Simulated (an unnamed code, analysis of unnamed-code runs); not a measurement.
**A defect in a sheet: P_Se in monolayer ReSe2**

Question: what does P_Se cost in monolayer ReSe2, which spin state does it take, and where do its states lie against the vacuum level? Model: a cell of 48 host atoms with 1 Se taken out and 1 P put in, with vacuum above and below.

Calculated with the unnamed code; plane-wave PAW DFT, PBE; supercells relaxed in a periodic cell with vacuum, the primitive cell and the final single points with the Coulomb interaction cut along the normal.

### 1. The structure

The cell holds 48 atoms: 16 Re, 31 Se and 1 P. Cell: a = 13.675 Å, b = 13.306 Å, c = 34.000 Å, α = 90.0°, β = 90.0°, γ = 119.7°. It derives from ReSe2 (ReSe2 monolayer (from P-1)), repeated 2×2×1. Vacuum lies along c. Nearest the centre at fractional (0.620, 0.443, 0.458): P29 at 0.00 Å, Re3 at 2.51 Å, Re37 at 2.51 Å, Re40 at 2.65 Å, Se35 at 3.18 Å, Se46 at 3.25 Å, Se48 at 3.30 Å, Se30 at 3.32 Å.

Structure file:

```xyz
48
Lattice="13.6751 -0.0506 0.0000 -6.5474 11.5837 0.0000 0.0000 0.0000 34.0000" Properties=species:S:1:pos:R:3
Re    0.0717    0.0145   17.0206
Re    2.0717    3.5158   16.9794
Re    4.9178    3.1947   17.0647
Re    4.0632    0.3103   16.9353
Se   -1.2656    5.1298   15.5676
Se    0.1353    4.1923   18.4324
Se    3.5241    4.1442   18.8942
Se    2.1832    5.1526   15.1058
Se    5.4706    1.2942   18.6785
Se    3.5104    2.2108   15.3215
Se    0.1232    2.2748   15.7487
Se    2.0202    1.2554   18.2513
Re   -3.2020    5.8063   17.0206
Re   -1.2020    9.3077   16.9794
Re    1.6441    8.9865   17.0647
Re    0.7895    6.1022   16.9353
Se   -4.5393   10.9217   15.5676
Se   -3.1384    9.9842   18.4324
Se    0.2504    9.9360   18.8942
Se   -1.0905   10.9445   15.1058
Se    2.1969    7.0860   18.6785
Se    0.2367    8.0027   15.3215
Se   -3.1505    8.0667   15.7487
Se   -1.2535    7.0473   18.2513
Re    6.9093   -0.0108   17.0206
Re    8.9093    3.4905   16.9794
Re   11.7554    3.1694   17.0647
Re   10.9008    0.2850   16.9353
P     5.5720    5.1045   15.5676
Se    6.9729    4.1670   18.4324
Se   10.3617    4.1189   18.8942
Se    9.0208    5.1274   15.1058
Se   12.3082    1.2689   18.6785
Se   10.3480    2.1856   15.3215
Se    6.9608    2.2495   15.7487
Se    8.8578    1.2302   18.2513
Re    3.6356    5.7810   17.0206
Re    5.6356    9.2824   16.9794
Re    8.4817    8.9613   17.0647
Re    7.6271    6.0769   16.9353
Se    2.2983   10.8964   15.5676
Se    3.6992    9.9589   18.4324
Se    7.0880    9.9108   18.8942
Se    5.7471   10.9192   15.1058
Se    9.0345    7.0607   18.6785
Se    7.0743    7.9774   15.3215
Se    3.6871    8.0414   15.7487
Se    5.5841    7.0220   18.2513
```

The cell's shortest repeat is 13.3 Å.

### 2. The perfect sheet

One layer is cut from the bulk crystal and relaxed, atoms and in-plane cell, with the Coulomb interaction cut along the normal so that the layer doesn't feel its images.

File cell/input.yaml:

```yaml
crystal:
  lattice:
    - [6.7196, 0.0, 0.0]
    - [-3.195833, 5.782084, 0.0]
    - [0.0, 0.0, 27.551718]
  atoms:
    - { symbol: Re, position: [0.0, 0.0, 0.5014607] }
    - { symbol: Re, position: [0.6065754, 0.6121727, 0.4985393] }
    - { symbol: Re, position: [0.9994226, 0.5566177, 0.5013216] }
    - { symbol: Re, position: [0.6071528, 0.055555, 0.4986784] }
    - { symbol: Se, position: [0.2238862, 0.892599, 0.4515657] }
    - { symbol: Se, position: [0.3826892, 0.7195737, 0.5484343] }
    - { symbol: Se, position: [0.8866289, 0.7179867, 0.56427] }
    - { symbol: Se, position: [0.7199465, 0.894186, 0.43573] }
    - { symbol: Se, position: [0.8844654, 0.2221964, 0.5644555] }
    - { symbol: Se, position: [0.72211, 0.3899763, 0.4355445] }
    - { symbol: Se, position: [0.2238862, 0.392599, 0.4515657] }
    - { symbol: Se, position: [0.3826892, 0.2195737, 0.5484343] }
  periodic: [true, true, false]
basis:
  ecutwfc: 420
  xc_grid: 2
hamiltonian:
  xc: pbe
  pseudopotentials: { kind: paw, paw: { folder: soft_1 } }
kpoints:
  mp_grid: { grid: [6, 6, 1] }
scf:
  occupations: { method: fermi_dirac, width: 0.02 }
  max_iter: 60
relax:
  f_tol: 0.005
  max_steps: 60
  cell: {}
output:
  forces: true
checkpoint:
  write: "../cell.run"
  compress: false
  write_wavefunctions: false
  write_every: 100000
```

Launch:

```
$ dft run input.yaml --threads 32 --pin off --max-ram 84787MiB --backend cuda --events-out ev --progress --plain --runs-dir out --max-vram 78GiB
```

Numbers of over 12 decimals in the logs are rounded to 6 here.

Output:

```text
Warning: crystal.periodic: the lattice vector that does not repeat stood 0.000° off the slab's normal, 27.552 Å along it as the deck builds it. The run solves the slab on a vector along the normal, 30 [...]
crystal.periodic: the lattice vector that does not repeat stood 0.000° off the slab's normal, 27.552 Å along it as the deck builds it. The run solves the slab on a vector along the normal, 30.903 Å lo [...]
Engine: dft, aarch64-unknown-linux-gnu
[...]
SCF 1 converged in 11 iterations: F = -87233.418124 eV  dr2 = 4.18e-8
[...]
relax step   2: F+E_penalty+E_count = -87234.58477747 eV  Δ(F+E_penalty+E_count) = -1.167e0 eV  max|allowed force component| = 6.162e-1 eV/Å  Δτ_max = 0.1973 Å  P = -0.140 N/m  Ω = 1213.801 Å³  energy [...]
[...]
SCF 4 converged in 14 iterations: F = -87234.689279 eV  dr2 = 1.24e-11
[...]
SCF 7 converged in 6 iterations: F = -87234.699753 eV  dr2 = 2.42e-8
[...]
relax step   8: F+E_penalty+E_count = -87234.70074099 eV  Δ(F+E_penalty+E_count) = -9.878e-4 eV  max|allowed force component| = 3.979e-3 eV/Å  Δτ_max = 0.0000 Å  P = -0.004 N/m  Ω = 1221.287 Å³  fix = [...]
[...]
--- Relaxed structure (7 steps of the walk, 6 accepted, 1 SCFs on fresh bases) ---
[...]
```

Run time: 21 s. Hardware: 1 × NVIDIA GB200 with 32 threads of Arm Neoverse V2, shared host; peak memory 1.4 GiB.

The in-plane vectors went from 6.720 and 6.607 Å, as in the bulk, to 6.838 and 6.653 Å; the layer is 3.79 Å thick between its outer atoms.

### 3. Does the sheet stay flat and symmetric?

The defect-free supercell is relaxed from atoms displaced by 0.08 Å at random. A buckling or a charge-density wave of the sheet itself would otherwise be counted to the defect.

File pristine.relax/input.yaml:

```yaml
crystal:
  lattice:
    - [13.6751477502, -0.0505721321, 0.0]
    - [-6.5473987702, 11.5837061363, 0.0]
    - [0.0, 0.0, 16.0]
  atoms:
    - { symbol: Re, position: [0.0058528766, 0.001273293, 0.5012874835] }
    - { symbol: Re, position: [0.2974348234, 0.304813057, 0.4987125165] }
    - { symbol: Re, position: [0.4926896236, 0.2779428866, 0.504043584] }
    - { symbol: Re, position: [0.3105980764, 0.0281434634, 0.495956416] }
[... 38 atom lines left out ...]
    - { symbol: Se, position: [0.9298884095, 0.859637402, 0.6183891694] }
    - { symbol: Se, position: [0.8733992905, 0.946448948, 0.3816108306] }
    - { symbol: Se, position: [0.9544787304, 0.6137057625, 0.6049093505] }
    - { symbol: Se, position: [0.8488089696, 0.6923805875, 0.3950906495] }
    - { symbol: Se, position: [0.6032501382, 0.6968326599, 0.4217958062] }
    - { symbol: Se, position: [0.7000375618, 0.6092536901, 0.5782041938] }
basis:
  ecutwfc: 420
  xc_grid: 2
hamiltonian:
  xc: pbe
  pseudopotentials: { kind: paw, paw: { folder: soft_1 } }
kpoints:
  mp_grid: { grid: [1, 1, 1] }
scf:
  occupations: { method: fermi_dirac, width: 0.01 }
  max_iter: 60
output:
  forces: true
relax:
  f_tol: 0.015
  max_steps: 100
  random_displacement: { amplitude: 0.08, seed: 2165 }
```

Output:

```text
[...]
Crystal: 48 atoms, lattice volume = 2529.244 Å³
Basis set: ecut = 420 eV, 49385 PW (Γ), exchange–correlation on 192×180×216 points (8 copies of the dense FFT grid, shifted against one another)
Bands: 452, of which v1, the nominal top of the filled ones, is band 376 counted from 1 (375 counted from 0)
[...]
k-points: 1
[...]
SCF iter   2: F=—  HF=-348937.281466 eV  |F-HF|=—  |Δ(HF+E_count)|=   8.21e-2  Δρ=6.32e-3  dr2=2.28e0  ethr=2.37e-4  ⟨swp⟩=5.0  Hψ=511  notcnv=0  defer=72
[...]
SCF iter   9: F=-348937.093455 eV  HF=-348937.093470 eV  |F-HF|=1.54e-5  |Δ(HF+E_count)|=   1.88e-5  Δρ=3.59e-5  dr2=4.86e-5  ethr=1.33e-8  ⟨swp⟩=2.0  Hψ=1504  notcnv=0
SCF 2 converged in 9 iterations: F = -348937.093455 eV  dr2 = 4.86e-5
[...]
SCF 5 converged in 5 iterations: F = -348938.410463 eV  dr2 = 3.26e-9
relax step   5: F+E_penalty+E_count = -348938.41046267 eV  Δ(F+E_penalty+E_count) = -2.200e-7 eV  max|allowed force component| = 6.234e-3 eV/Å  Δτ_max = 0.0000 Å  (5 SCF iters, accepted)
SCF converged after 5 iterations
[...]
--- Relaxed structure (5 steps of the walk, 5 accepted, 0 SCFs on fresh bases) ---
[...]
```

Elapsed: 5.4 s, on 1 × NVIDIA GB200 with 32 threads; peak memory 1.4 GiB; 16 s of CPU time.

At the zone centre alone the symmetric supercell lies within 9 meV an atom of the primitive cell's dense mesh.

It ends 0.008 eV below the symmetric cell, so the symmetric sheet is kept as the host.

### 4. Band edges against the vacuum level

With the interaction cut along the normal, the potential far from the sheet is the zero of energy, so band edges and defect states of different cells share one scale, as long as a cell has no dipole along the normal.

File host/input.yaml:

```yaml
crystal:
  lattice:
    - [6.8375738751, -0.0252860661, 0.0]
    - [-3.2736993851, 5.7918530681, 0.0]
    - [0.0, 0.0, 34.0]
  atoms:
    - { symbol: Re, position: [0.0117057532, 0.002546586, 0.5006058746] }
    - { symbol: Re, position: [0.5948696468, 0.609626114, 0.4993941254] }
    - { symbol: Re, position: [0.9853792472, 0.5558857732, 0.5019028631] }
    - { symbol: Re, position: [0.6211961528, 0.0562869268, 0.4980971369] }
    - { symbol: Se, position: [0.2394644904, 0.8867396161, 0.4578717729] }
    - { symbol: Se, position: [0.3671109096, 0.7254330839, 0.5421282271] }
    - { symbol: Se, position: [0.8597768191, 0.7192748041, 0.5557125503] }
    - { symbol: Se, position: [0.7467985809, 0.8928978959, 0.4442874497] }
    - { symbol: Se, position: [0.9089574607, 0.227411525, 0.5493691061] }
    - { symbol: Se, position: [0.6976179393, 0.384761175, 0.4506308939] }
    - { symbol: Se, position: [0.2065002764, 0.3936653197, 0.4631980264] }
    - { symbol: Se, position: [0.4000751236, 0.2185073803, 0.5368019736] }
  periodic: [true, true, false]
basis:
  ecutwfc: 420
  xc_grid: 2
hamiltonian:
  xc: pbe
  pseudopotentials: { kind: paw, paw: { folder: soft_1 } }
kpoints:
  mp_grid: { grid: [2, 2, 1] }
  band_path: { path: [VBM, CBM], npoints: 1 }
scf:
  occupations: { method: fixed }
  max_iter: 60
output:
  forces: true
  eigenvalues: true
  write_potential: true
  volumetric_format: npy
```

Output:

```text
[...]
Crystal: 12 atoms, lattice volume = 1343.661 Å³
Basis set: ecut = 420 eV, 26271 PW (Γ), exchange–correlation on 96×90×480 points (8 copies of the dense FFT grid, shifted against one another)
Bands: 113, of which v1, the nominal top of the filled ones, is band 94 counted from 1 (93 counted from 0)
[...]
k-points: 4
[...]
SCF iter   1: F=—  HF=-87235.821123 eV  |F-HF|=—  |Δ(HF+E_count)|=         —  Δρ=1.50e-2  dr2=5.39e0  ethr=2.85e-3  ⟨swp⟩=2.0  Hψ=2426  notcnv=0  defer=61
[...]
SCF iter   2: F=—  HF=-87235.002247 eV  |F-HF|=—  |Δ(HF+E_count)|=   8.19e-1  Δρ=1.15e-2  dr2=2.76e0  ethr=2.85e-3  ⟨swp⟩=4.0  Hψ=729  notcnv=0  defer=57
[...]
SCF iter  11: F=—  HF=-87234.600659 eV  |F-HF|=—  |Δ(HF+E_count)|=   5.81e-4  Δρ=4.00e-6  dr2=5.44e-7  ethr=2.24e-9  ⟨swp⟩=4.0  Hψ=1086  notcnv=0  defer=59
SCF iter  12: F=-87234.600659 eV  HF=-87234.600659 eV  |F-HF|=5.95e-9  |Δ(HF+E_count)|=   3.11e-8  Δρ=1.06e-6  dr2=1.96e-8  ethr=5.32e-11  ⟨swp⟩=32.8  Hψ=5561  notcnv=0
SCF 1 converged in 12 iterations: F = -87234.600659 eV  dr2 = 1.96e-8
[...]
SCF converged after 12 iterations
Free energy (F): -87234.600659 eV
[...]
Fermi energy:    -5.092048 eV
[...]
--- Forces (eV/Å), atoms counted from 1 ---
[...]
--- Band table (eV) ---
[...]
```

Wall time 8.6 s (1 × NVIDIA GB200 with 32 threads); peak memory 2 GiB.

In the SCF lines HF is the Harris–Foulkes energy and dr2 the Hartree energy of the density residual, in eV; the loop may stop once dr2 is under the threshold and the program's other checks hold. Hψ counts applications of the Hamiltonian.

No search for the edges ended, so they are those of this mesh alone, and the true gap can be smaller. The valence top lies 5.09 eV and the conduction bottom 3.85 eV below the vacuum level: a gap of 1.24 eV.

(Continued in part 2 of 2.)

[Logs are printed without paths, hosts, clocks, repeated set-up lines and the standing remarks that a program may print on its own settings, such as how far it seeks lower states.]

[Hosts, paths, dates, database ids (printed as entryN), source tags and the programs' standing remarks are cut or masked in the printed files.]

[Maps of the electrostatic potential energy from the unnamed code leave out the sawtooth potential of an applied field or a dipole correction, so their vacuum need not be flat.]
